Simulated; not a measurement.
## Rb2CuF4: parallel and opposed starts

Aim: find out whether Rb2CuF4 carries moments, and which collinear order costs least.

Calculated with an electronic-structure code; PBE with U = 6 eV on Cu d; plane-wave spin-polarised DFT, collinear, default PAW files, self-consistent single point.

## 1. The starting structure

Symmetry: I4/mmm, No. 139, tetragonal system. The conventional cell has a = 4.195 Å, b = 4.195 Å, c = 13.255 Å, α = 90.00°, β = 90.00°, γ = 90.00°. Rb has 9 F at 2.81 to 2.97 Å nearest. Nearest to Cu lie 6 F at 1.91 to 2.10 Å. Nearest to F lie 1 Cu at 1.91 Å and 5 Rb at 2.81 to 2.97 Å. Nearest to F lie 2 Cu at 2.10 Å and 4 Rb at 2.83 Å. Farther neighbours and most contacts between anions are not listed.

Coordinates:

```cif
data_structure
_symmetry_space_group_name_H-M 'P 1'
_symmetry_Int_Tables_number 1
_cell_length_a 7.2609
_cell_length_b 7.2609
_cell_length_c 7.2609
_cell_angle_alpha 146.417
_cell_angle_beta 146.417
_cell_angle_gamma 48.228
_cell_volume 116.64
loop_
_atom_site_label
_atom_site_type_symbol
_atom_site_fract_x
_atom_site_fract_y
_atom_site_fract_z
_atom_site_occupancy
Rb1 Rb 0.35662 0.35662 0.00000 1
Rb2 Rb 0.64338 0.64338 0.00000 1
Cu3 Cu 0.00000 0.00000 0.00000 1
F4 F 0.14436 0.14436 0.00000 1
F5 F 0.85564 0.85564 0.00000 1
F6 F 0.50000 0.00000 0.50000 1
F7 F 0.00000 0.50000 0.50000 1
```

## 2. Run 1 (ferro +)

A self-consistent run from these starting moments shows which magnetic state they lead to.

All moments start parallel, the simplest order.

The input, input.yaml:

```yaml
crystal:
  lattice:
    - [-2.09759243, 2.09759243, 6.6272784854]
    - [2.09759243, -2.09759243, 6.6272784854]
    - [2.09759243, 2.09759243, -6.6272784854]
  atoms:
    - { symbol: Rb, position: [0.35661587, 0.35661587, 0.0] }
    - { symbol: Rb, position: [0.64338413, 0.64338413, 0.0] }
    - { symbol: Cu, position: [0.0, 0.0, 0.0], spin: 1.0 }
    - { symbol: F, position: [0.14435523, 0.14435523, 0.0] }
    - { symbol: F, position: [0.85564477, 0.85564477, 0.0] }
    - { symbol: F, position: [0.5, 0.0, 0.5] }
    - { symbol: F, position: [0.0, 0.5, 0.5] }
magnetization:
  spin_polarized: true
kpoints:
  mp_grid: { grid: [10, 10, 10] }
hamiltonian:
  xc: pbe
  hubbard:
    sites: [{ species: Cu, l: d, u_eff: 6.0 }]
    projectors: ortho-atomic
scf:
  occupations: { method: fermi_dirac, width: 0.1 }
checkpoint:
  write: ground.run
  compress: false
  write_wavefunctions: false
  write_every: 100000
```

Run with:

```bash
dft run input.yaml --threads 4 --pin off --max-ram 8192MiB --backend cpu --events-out ev --progress --plain --runs-dir out
```

Numbers of over 12 decimals in the logs are rounded to 6 here.

Log:

```text
basis.fft_grid_basis auto: the FFT boxes are laid along the combinations [[1, 0, 1], [0, 1, 1], [0, 0, 1]] of the cell's own vectors, 4.195, 4.195 and 7.261 Å long. The dense box has 30×30×50 points. Along the cell's own vectors, as sized, it would have 50×50×50, 2.78 times as many. Of the 16 symmetry operations that the crystal satisfies within crystal.symmetry.tolerance (time reversal apart; of a slab, those that k [...]
Engine: dft, aarch64-unknown-linux-gnu
Pseudopotentials: kind: paw
Pseudopotential: Rb, paw, valence charge 9, recommended cutoff 420 eV (normal), Rb.paw
Pseudopotential: Cu, paw, valence charge 19, recommended cutoff 420 eV (normal), Cu.paw
Pseudopotential: F, paw, valence charge 7, recommended cutoff 420 eV (normal), F.paw
Functional definition: PBE
  parameter kappa = 0.804
  parameter beta = 0.066725
  exchange = pbe_x(kappa = kappa, mu = beta*pi^2/3)
  correlation = pbe_c(beta = beta)
Crystal: 7 atoms, lattice volume = 116.637 Å³
Basis set: ecut = 420 eV, 2251 PW (Γ), FFT grids on a1+a3, a2+a3, a3
Bands: 40, of which v1, the nominal top of the filled ones, is band 33 counted from 1 (32 counted from 0)
Symmetry: 16 space group operations
Space group: I4/mmm (ITA 139), of the structure as read, at distance tolerance 4.9e-5 Å
Magnetic group: BNS 139.531 (UNI 1191), of the structure as read, at distance tolerance 4.9e-5 Å
k-points: 102 of 1000
Non-local potential: Rb, projectors of the file, l = 0: 3, l = 1: 2, l = 2: 2
Non-local potential: Cu, projectors of the file, l = 0: 3, l = 1: 2, l = 2: 3, l = 3: 1
Non-local potential: F, projectors of the file, l = 0: 2, l = 1: 2, l = 2: 1
PAW form: soft (Blöchl's): semilocal exchange-correlation on the pseudo side does not see the compensation charge
PAW one-centre angular grid: Rb, 110 points (default); XC on 64 Gauss nodes
PAW one-centre angular grid: Cu, 590 points (default); XC on 64 Gauss nodes
PAW one-centre angular grid: F, 110 points (default); XC on 64 Gauss nodes
Initial density: superposition of atomic densities (chi_scale 0.1, normalization cell, long waves kept (reshape's long-wave potential 0.15 eV rms))
Starting moments: Σ|m| = 1 μB on 1 of 7 sites
Initial wavefunctions: pseudopotential atomic-orbital guess
Functional: x = pbe(κ = 0.804, μ = 0.219515), c = pbe(β = 0.066725)
SCF iter   1: F=—  HF=-16406.512018 eV  |F-HF|=—  |Δ(HF+E_count)|=         —  Δρ=1.36e-1 (↑8.61e-2 ↓1.36e-1)  dr2=4.18e1  dr2_m=2.00e0  M=0.220 μB ∫|m|=0.227 μB  β_m=0.30  ethr=3.10e-3  ⟨swp⟩=7.9  Hψ=35836  notcnv=0  defer=11
preconditioner: auto → Kerker (q_TF=auto, 2.475 Å⁻¹)  [metal: Δε(μ)=0.008 eV  Ē_g=13.821 eV  σ=0.100 eV  W_gap=0.02  n_scr=32 (ndim 8)  ℏωp=25.0 eV  f_vac=0.055  D(μ)=4.29/eV (n_scr^D=32)]
spin=Collinear: Kerker preconditioning applied to the charge; magnetization (m = ρ↑ − ρ↓) channel mixes plain (no charge-response kernel on spin).
SCF iter   2: F=—  HF=-16398.004235 eV  |F-HF|=—  |Δ(HF+E_count)|=    8.51e0  Δρ=4.29e-2 (↑2.71e-2 ↓4.29e-2)  dr2=5.84e0  dr2_m=3.63e-1  M=0.614 μB ∫|m|=0.623 μB  β_m=0.30  ethr=3.10e-3  ⟨swp⟩=3.2  Hψ=19599  notcnv=0  defer=500
SCF iter   3: F=—  HF=-16396.871873 eV  |F-HF|=—  |Δ(HF+E_count)|=    1.13e0  Δρ=1.84e-2 (↑1.61e-2 ↓1.84e-2)  dr2=1.97e0  dr2_m=6.16e-2  M=0.844 μB ∫|m|=0.856 μB  β_m=0.30  ethr=3.10e-3  ⟨swp⟩=3.0  Hψ=14330  notcnv=0  defer=513
SCF iter   4: F=—  HF=-16396.645567 eV  |F-HF|=—  |Δ(HF+E_count)|=   2.26e-1  Δρ=1.29e-2 (↑1.18e-2 ↓1.29e-2)  dr2=7.35e-1  dr2_m=7.75e-2  M=0.977 μB ∫|m|=0.993 μB  β_m=1.00  ethr=3.04e-3  ⟨swp⟩=3.0  Hψ=15223  notcnv=0  defer=509
SCF iter   5: F=—  HF=-16396.653563 eV  |F-HF|=—  |Δ(HF+E_count)|=   8.00e-3  Δρ=1.24e-2 (↑6.09e-3 ↓1.24e-2)  dr2=4.43e-1  dr2_m=2.40e-2  M=0.999 μB ∫|m|=1.039 μB  β_m=1.00  ethr=1.13e-3  ⟨swp⟩=3.2  Hψ=15685  notcnv=0  defer=505
SCF iter   6: F=—  HF=-16396.750017 eV  |F-HF|=—  |Δ(HF+E_count)|=   9.65e-2  Δρ=9.49e-3 (↑5.94e-3 ↓9.49e-3)  dr2=3.38e-1  dr2_m=7.64e-3  M=1.000 μB ∫|m|=1.043 μB  β_m=1.00  ethr=6.82e-4  ⟨swp⟩=2.0  Hψ=10136  notcnv=0  defer=503
SCF iter   7: F=—  HF=-16396.942174 eV  |F-HF|=—  |Δ(HF+E_count)|=   1.92e-1  Δρ=2.77e-2 (↑1.19e-2 ↓2.77e-2)  dr2=1.02e0  dr2_m=7.07e-2  M=0.993 μB ∫|m|=1.028 μB  β_m=0.30  ethr=5.20e-4  ⟨swp⟩=3.6  Hψ=16666  notcnv=0  defer=504
SCF iter   8: F=—  HF=-16396.817507 eV  |F-HF|=—  |Δ(HF+E_count)|=   1.25e-1  Δρ=3.65e-3 (↑3.65e-3 ↓2.19e-3)  dr2=2.85e-2  dr2_m=3.77e-3  M=1.000 μB ∫|m|=1.044 μB  β_m=1.00  ethr=5.20e-4  ⟨swp⟩=2.4  Hψ=17344  notcnv=0  defer=503
SCF iter   9: F=—  HF=-16396.899630 eV  |F-HF|=—  |Δ(HF+E_count)|=   8.21e-2  Δρ=2.97e-3 (↑2.00e-3 ↓2.97e-3)  dr2=1.78e-2  dr2_m=3.15e-3  M=1.000 μB ∫|m|=1.044 μB  β_m=1.00  ethr=4.38e-5  ⟨swp⟩=2.0  Hψ=13049  notcnv=0  defer=503
SCF iter  10: F=—  HF=-16396.951986 eV  |F-HF|=—  |Δ(HF+E_count)|=   5.24e-2  Δρ=5.09e-3 (↑2.37e-3 ↓5.09e-3)  dr2=3.28e-2  dr2_m=2.18e-3  M=1.000 μB ∫|m|=1.042 μB  β_m=1.00  ethr=2.74e-5  ⟨swp⟩=2.0  Hψ=14698  notcnv=0  defer=503
[...]
spin-set hold released at iteration 15 (site moments contracting): the magnetisation degrees of freedom join the quasi-Newton model from the next iteration; the mixer history was flushed
[...]
SCF iter  21: F=—  HF=-16397.077069 eV  |F-HF|=—  |Δ(HF+E_count)|=   7.13e-6  Δρ=3.35e-5 (↑2.16e-5 ↓3.35e-5)  dr2=1.06e-5  dr2_m=1.89e-7  M=1.000 μB ∫|m|=1.032 μB  β_m=0.95  ethr=6.33e-8  ⟨swp⟩=2.0  Hψ=10895  notcnv=0  defer=502
SCF iter  22: F=—  HF=-16397.077067 eV  |F-HF|=—  |Δ(HF+E_count)|=   2.21e-6  Δρ=2.75e-5 (↑1.94e-5 ↓2.75e-5)  dr2=4.02e-6  dr2_m=5.88e-8  M=1.000 μB ∫|m|=1.032 μB  β_m=0.97  ethr=1.62e-8  ⟨swp⟩=2.0  Hψ=10903  notcnv=0  defer=502
SCF iter  23: F=—  HF=-16397.077067 eV  |F-HF|=—  |Δ(HF+E_count)|=   5.86e-7  Δρ=2.14e-5 (↑1.86e-5 ↓2.14e-5)  dr2=2.13e-6  dr2_m=2.10e-8  M=1.000 μB ∫|m|=1.032 μB  β_m=0.87  ethr=6.19e-9  ⟨swp⟩=2.0  Hψ=12654  notcnv=0  defer=502
SCF iter  24: F=—  HF=-16397.077066 eV  |F-HF|=—  |Δ(HF+E_count)|=   4.68e-7  Δρ=5.53e-6 (↑3.65e-6 ↓5.53e-6)  dr2=1.51e-7  dr2_m=4.37e-9  M=1.000 μB ∫|m|=1.032 μB  β_m=0.94  ethr=3.28e-9  ⟨swp⟩=2.2  Hψ=11581  notcnv=0  defer=502
SCF iter  25: F=-16397.077066 eV  HF=-16397.077066 eV  |F-HF|=2.40e-8  |Δ(HF+E_count)|=   6.11e-8  Δρ=2.90e-6 (↑2.90e-6 ↓2.28e-6)  dr2=5.76e-8  dr2_m=2.67e-10  M=1.000 μB ∫|m|=1.032 μB  ethr=1.54e-10  ⟨swp⟩=2.1  Hψ=15626  notcnv=0
SCF 1 converged in 25 iterations: F = -16397.077066 eV  dr2 = 5.76e-8
  greatest PAW one-centre occupation: 1.000 electrons in one spin orbital (limit 2), on the Cu atom at site 2 (counted from 0), in its partial waves of l = 0
Symmetry: 8 space group operations
k-points: 171 of 1000
Initial density: read from a saved state, or passed on in memory by an earlier SCF of this step, an earlier step, the calling program or the single point that the run made first
Starting moments: Σ|m| = 1 μB on 1 of 7 sites; this step starts from the density that it was given
Initial wavefunctions: those read from a saved state, or passed on in memory by an earlier step or the calling program
iter 1 solved again at ethr=8.80e-11 eV; its pass at ethr=1.54e-6 eV (dr2=5.72e-8 eV) is discarded
SCF iter   1: F=—  HF=-16397.077066 eV  |F-HF|=—  |Δ(HF+E_count)|=         —  Δρ=2.88e-6 (↑2.88e-6 ↓2.29e-6)  dr2=5.71e-8  dr2_m=2.55e-10  M=1.000 μB ∫|m|=1.032 μB  ethr=8.80e-11  ⟨swp⟩=1.0  Hψ=67664  notcnv=0
preconditioner: auto → Resta (q_TF=auto, 2.475 Å⁻¹)  ε∞=3.5  [insulator: Δε(μ)=1.598 eV  Ē_g=16.310 eV  σ=0.100 eV  W_gap=1.00  n_scr=32 (ndim 8)  ℏωp=26.0 eV  f_vac=0.132  D(μ)=0.00/eV (n_scr^D=0)  ε∞_Penn≈3.5]
spin=Collinear: Resta preconditioning applied to the charge; magnetization (m = ρ↑ − ρ↓) channel mixes plain (no charge-response kernel on spin).
SCF iter   2: F=—  HF=-16397.075600 eV  |F-HF|=—  |Δ(HF+E_count)|=   1.47e-3  Δρ=1.67e-3 (↑1.07e-3 ↓1.67e-3)  dr2=5.63e-3  dr2_m=2.40e-4  M=1.000 μB ∫|m|=1.031 μB  ethr=1.54e-6  ⟨swp⟩=1.0  Hψ=56821  notcnv=0
SCF iter   3: F=—  HF=-16397.077097 eV  |F-HF|=—  |Δ(HF+E_count)|=   1.50e-3  Δρ=3.16e-4 (↑1.76e-4 ↓3.16e-4)  dr2=1.64e-4  dr2_m=7.39e-6  M=1.000 μB ∫|m|=1.032 μB  ethr=1.54e-6  ⟨swp⟩=1.0  Hψ=39040  notcnv=0
SCF iter   4: F=—  HF=-16397.077065 eV  |F-HF|=—  |Δ(HF+E_count)|=   3.16e-5  Δρ=3.07e-5 (↑1.83e-5 ↓3.07e-5)  dr2=1.92e-6  dr2_m=1.13e-7  M=1.000 μB ∫|m|=1.032 μB  ethr=4.11e-7  ⟨swp⟩=1.0  Hψ=28728  notcnv=0
an SCF along what the orbitals of the run's state read of its open shells (or to have them read: on a GPU, or by another smearing), with 8 of the crystal's symmetry operations given up (171 k-points in place of 102), reached no lower state that the run goes on to. This is no proof of a minimum
SCF converged after 25 iterations
Magnetization: 1.0000 μB (33.0000 up, 32.0000 down)
Absolute magnetization: 1.0257 μB (∫|ρ↑−ρ↓|, with the PAW one-centre terms)
Spin contamination: 0.0005 ħ² per cell (⟨S²⟩ above its minimum at these occupations)
Per-site moments (μB) at R_I (Å): [(0.000657073, 1.160536), (0.000657073, 1.160536), (0.787557, 0.789263), (0.053751, 0.789263), (0.053751, 0.789263), (0.033667, 0.865257), (0.033667, 0.865257)]
Free energy (F): -16397.077066 eV
Harris-Foulkes:  -16397.077066 eV  (|F-HF|=2.40e-8)
Internal energy: -16397.077041 eV  (E = F + TS)
E sigma→0 (E₀):  -16397.077053 eV
Entropy (-TS):   -0.000025 eV (-0.004 meV/atom)
Fermi energy:    5.382239 eV
--- Per-component energies (eV) ---
  E_band       = -809.983896
  E_kinetic    = 1509.857707
  E_local      = -10718.143538  (includes V_loc(G=0)·N_el)
  E_nonlocal   = 1029.438601
  E_hartree    = 4488.807025
  E_xc         = -671.430129
  E_vxc        = -800.374950  (∫ρ·V_xc dr)
  E_hubbard    = 0.616935  (on-site DFT+U / exact-exchange correction)
  E_vhub       = -26.333995  (the Hubbard potential's part of the band-sum identity)
  E_paw        = -7697.201885  (= ΣΔE_a)
  E_vpaw       = -782.046131  (= ΣTr[D̂ρ^β])
  E_aug_tail   = 0.008487  (compensation charges beyond the density's cutoff)
  E_ewald      = -4339.030243
  E_smearing   = -0.000025  (= −TS)
  E_closure    = -0.000000  (closes the sum)
  Σ components = -16397.077066   (vs F -16397.077066, Δ=0.00e0)
Occupation matrices written to <dir>
```

It took 2 min on 4 threads of Arm Neoverse V1, shared host; peak memory 3.6 GiB.

The column dr2 measures how far the density is from self-consistency, as an energy; F and HF (Harris–Foulkes) agree once it is small.

Site moment by atom:

```csv
atom,site moment (μB)
Rb1,0.001
Rb2,0.001
Cu3,0.788
F4,0.054
F5,0.054
F6,0.034
F7,0.034
```

The run ends ferromagnetic, with moments up to 0.788 μB.

## 3. Run 2 (antiferro q=(0,0,1/2) +−)

Wavevectors q are in fractions of the reciprocal vectors of the first cell as typed.

Now an order with opposed moments, at the same cutoff and smearing.

The shells start from the occupation matrices of the lowest run so far, in the hope that the orders share one orbital state.

This order needs a doubled cell of 14 atoms.

The input, input.yaml:

```yaml
crystal:
  lattice:
    - [-2.09759243, 2.09759243, 6.6272784854]
    - [2.09759243, -2.09759243, 6.6272784854]
    - [4.19518486, 4.19518486, -13.2545569708]
  atoms:
    - { symbol: Rb, position: [0.35661587, 0.35661587, 0.0] }
    - { symbol: Rb, position: [0.35661587, 0.35661587, 0.5] }
    - { symbol: Rb, position: [0.64338413, 0.64338413, 0.0] }
    - { symbol: Rb, position: [0.64338413, 0.64338413, 0.5] }
    - { symbol: Cu, position: [0.0, 0.0, 0.0], spin: 1.0 }
    - { symbol: Cu, position: [0.0, 0.0, 0.5], spin: -1.0 }
    - { symbol: F, position: [0.14435523, 0.14435523, 0.0] }
    - { symbol: F, position: [0.14435523, 0.14435523, 0.5] }
    - { symbol: F, position: [0.85564477, 0.85564477, 0.0] }
    - { symbol: F, position: [0.85564477, 0.85564477, 0.5] }
    - { symbol: F, position: [0.5, 0.0, 0.25] }
    - { symbol: F, position: [0.5, 0.0, 0.75] }
    - { symbol: F, position: [0.0, 0.5, 0.25] }
    - { symbol: F, position: [0.0, 0.5, 0.75] }
magnetization:
  spin_polarized: true
kpoints:
  mp_grid: { grid: [10, 10, 5] }
hamiltonian:
  xc: pbe
  hubbard:
    occupation_matrices:
      a2_more:
        matrix:
          - [0.9919, 0.0, 0.0, 0.0, 0.0]
          - [0.0, 0.997, 0.0, 0.0, 0.0]
          - [0.0, 0.0, 0.997, 0.0, 0.0]
          - [0.0, 0.0, 0.0, 0.9956, 0.0]
          - [0.0, 0.0, 0.0, 0.0, 0.998]
      a2_less:
        matrix:
          - [0.2222, 0.0, 0.0, 0.0, 0.0]
          - [0.0, 0.9975, 0.0, 0.0, 0.0]
          - [0.0, 0.0, 0.9975, 0.0, 0.0]
          - [0.0, 0.0, 0.0, 0.9935, 0.0]
          - [0.0, 0.0, 0.0, 0.0, 0.998]
    sites:
      - { site: 4, l: d, u_eff: 6.0, starting_ns: [{ spin: up, occupation_matrix: a2_more }, { spin: down, occupation_matrix: a2_less }] }
      - { site: 5, l: d, u_eff: 6.0, starting_ns: [{ spin: up, occupation_matrix: a2_less }, { spin: down, occupation_matrix: a2_more }] }
    projectors: ortho-atomic
scf:
  occupations: { method: fermi_dirac, width: 0.1 }
  lower_state_search: "off"
checkpoint:
  write: ground.run
  compress: false
  write_wavefunctions: false
  write_every: 100000
```

Log:

```text
[...]
Crystal: 14 atoms, lattice volume = 233.275 Å³
Basis set: ecut = 420 eV, 4545 PW (Γ), FFT grids on a1+a2+a3, a2, −a1+a2
Bands: 80, of which v1, the nominal top of the filled ones, is band 65 counted from 1 (64 counted from 0)
Symmetry: 8 space group operations
[...]
k-points: 93 of 500
[...]
Starting moments: Σ|m| = 2 μB on 2 of 14 sites
Starting magnetic order: antiferromagnet; a translation exchanges its spin sublattices: spin-degenerate at every k-point
[...]
SCF iter   1: F=—  HF=-32810.209965 eV  |F-HF|=—  |Δ(HF+E_count)|=         —  Δρ=1.05e-1 (↑1.05e-1 ↓1.05e-1)  dr2=7.38e1  dr2_m=2.66e0  M=0.000 μB ∫|m|=0.886 μB  β_m=0.30  ethr=3.10e-3  ⟨swp⟩=6.1  Hψ=28291  notcnv=0  defer=550
[...]
SCF iter  14: F=—  HF=-32794.168920 eV  |F-HF|=—  |Δ(HF+E_count)|=   2.49e-4  Δρ=4.28e-5 (↑4.28e-5 ↓4.28e-5)  dr2=9.25e-6  dr2_m=1.30e-6  M=0.000 μB ∫|m|=1.950 μB  β_m=0.30  ethr=4.40e-9  ⟨swp⟩=2.0  Hψ=12712  notcnv=0  defer=727
[...]
spin-set hold released at iteration 14 (settled: charge residual and site-moment steps within their bounds): the magnetisation degrees of freedom join the quasi-Newton model from the next iteration; the mixer history was flushed
SCF iter  15: F=—  HF=-32794.169057 eV  |F-HF|=—  |Δ(HF+E_count)|=   1.37e-4  Δρ=4.66e-5 (↑4.66e-5 ↓4.66e-5)  dr2=8.84e-6  dr2_m=2.44e-6  M=0.000 μB ∫|m|=1.950 μB  β_m=0.65  ethr=4.40e-9  ⟨swp⟩=2.0  Hψ=12766  notcnv=0  defer=727
[...]
SCF iter  19: F=-32794.169216 eV  HF=-32794.169216 eV  |F-HF|=2.42e-9  |Δ(HF+E_count)|=   3.09e-9  Δρ=2.60e-6 (↑2.60e-6 ↓2.60e-6)  dr2=3.40e-8  dr2_m=1.57e-9  M=0.000 μB ∫|m|=1.951 μB  ethr=7.69e-11  ⟨swp⟩=2.7  Hψ=13925  notcnv=0
SCF 1 converged in 19 iterations: F = -32794.169216 eV  dr2 = 3.40e-8
[...]
SCF converged after 19 iterations
Magnetization: 0.0000 μB (65.0000 up, 65.0000 down)
Absolute magnetization: 1.9387 μB (∫|ρ↑−ρ↓|, with the PAW one-centre terms)
[...]
Per-site moments (μB) at R_I (Å): [(0.000860016, 1.160536), (-0.000860016, 1.160536), (0.000860016, 1.160536), (-0.000860016, 1.160536), (0.776630, 0.789263), (-0.776630, 0.789263), (0.051940, 0.789263), (-0.051940, 0.789263), (0.051940, 0.789263), (-0.051940, 0.789263), (1.6635039934190952e-17, 0.865257), (-1.3889745182237626e-17, 0.865257), (-1.4021237592982825e-17, 0.865257), (1.9866242510989558e-17, 0.865257)]
Free energy (F): -32794.169216 eV
[...]
Internal energy: -32794.169203 eV  (E = F + TS)
E sigma→0 (E₀):  -32794.169210 eV
Entropy (-TS):   -0.000013 eV (-0.001 meV/atom)
Fermi energy:    5.457389 eV
[...]
--- Specified on-site occupations, and those of the state reported ---
  electrons in the specified blocks: 18.3764 specified, 18.3847 found
  site 5 (l=d) ↑: largest change of an orbital's occupation 0.0031; electrons 4.2087 specified, 4.2151 found; spectral distance 0.0041
  site 4 (l=d) ↓: largest change of an orbital's occupation 0.0031; electrons 4.2087 specified, 4.2151 found; spectral distance 0.0041
[...]
Occupation matrices written to <dir>
```

Elapsed: 59 s, on 4 threads; peak memory 2.5 GiB; 3.8 min of CPU time.

Site moment by atom:

| atom | site moment (μB) |
| --- | --- |
| Rb1 | 0.001 |
| Rb2 | -0.001 |
| Rb3 | 0.001 |
| Rb4 | -0.001 |
| Cu5 | 0.777 |
| Cu6 | -0.777 |
| F7 | 0.052 |
| F8 | -0.052 |
| F9 | 0.052 |
| F10 | -0.052 |
| F11 | 0.000 |
| F12 | 0.000 |
| F13 | 0.000 |
| F14 | 0.000 |

The run ends antiferromagnetic, with moments up to 0.777 μB, 1.08 meV an atom below the first run in free energy.

(Continued in part 2 of 2.)

[Logs and program files are shortened in this print: banners, set-up blocks, solver, clock and traceback lines can be left out without a mark of their own.]

[Logs are printed without paths, hosts, clocks, repeated set-up lines and the standing remarks that a program may print on its own settings, such as how far it seeks lower states.]

[Hosts, paths, dates, database ids (printed as entryN), source tags and the programs' standing remarks are cut or masked in the printed files.]

[Where a cell is said to come from a database of computed structures, the database is the Materials Project.]
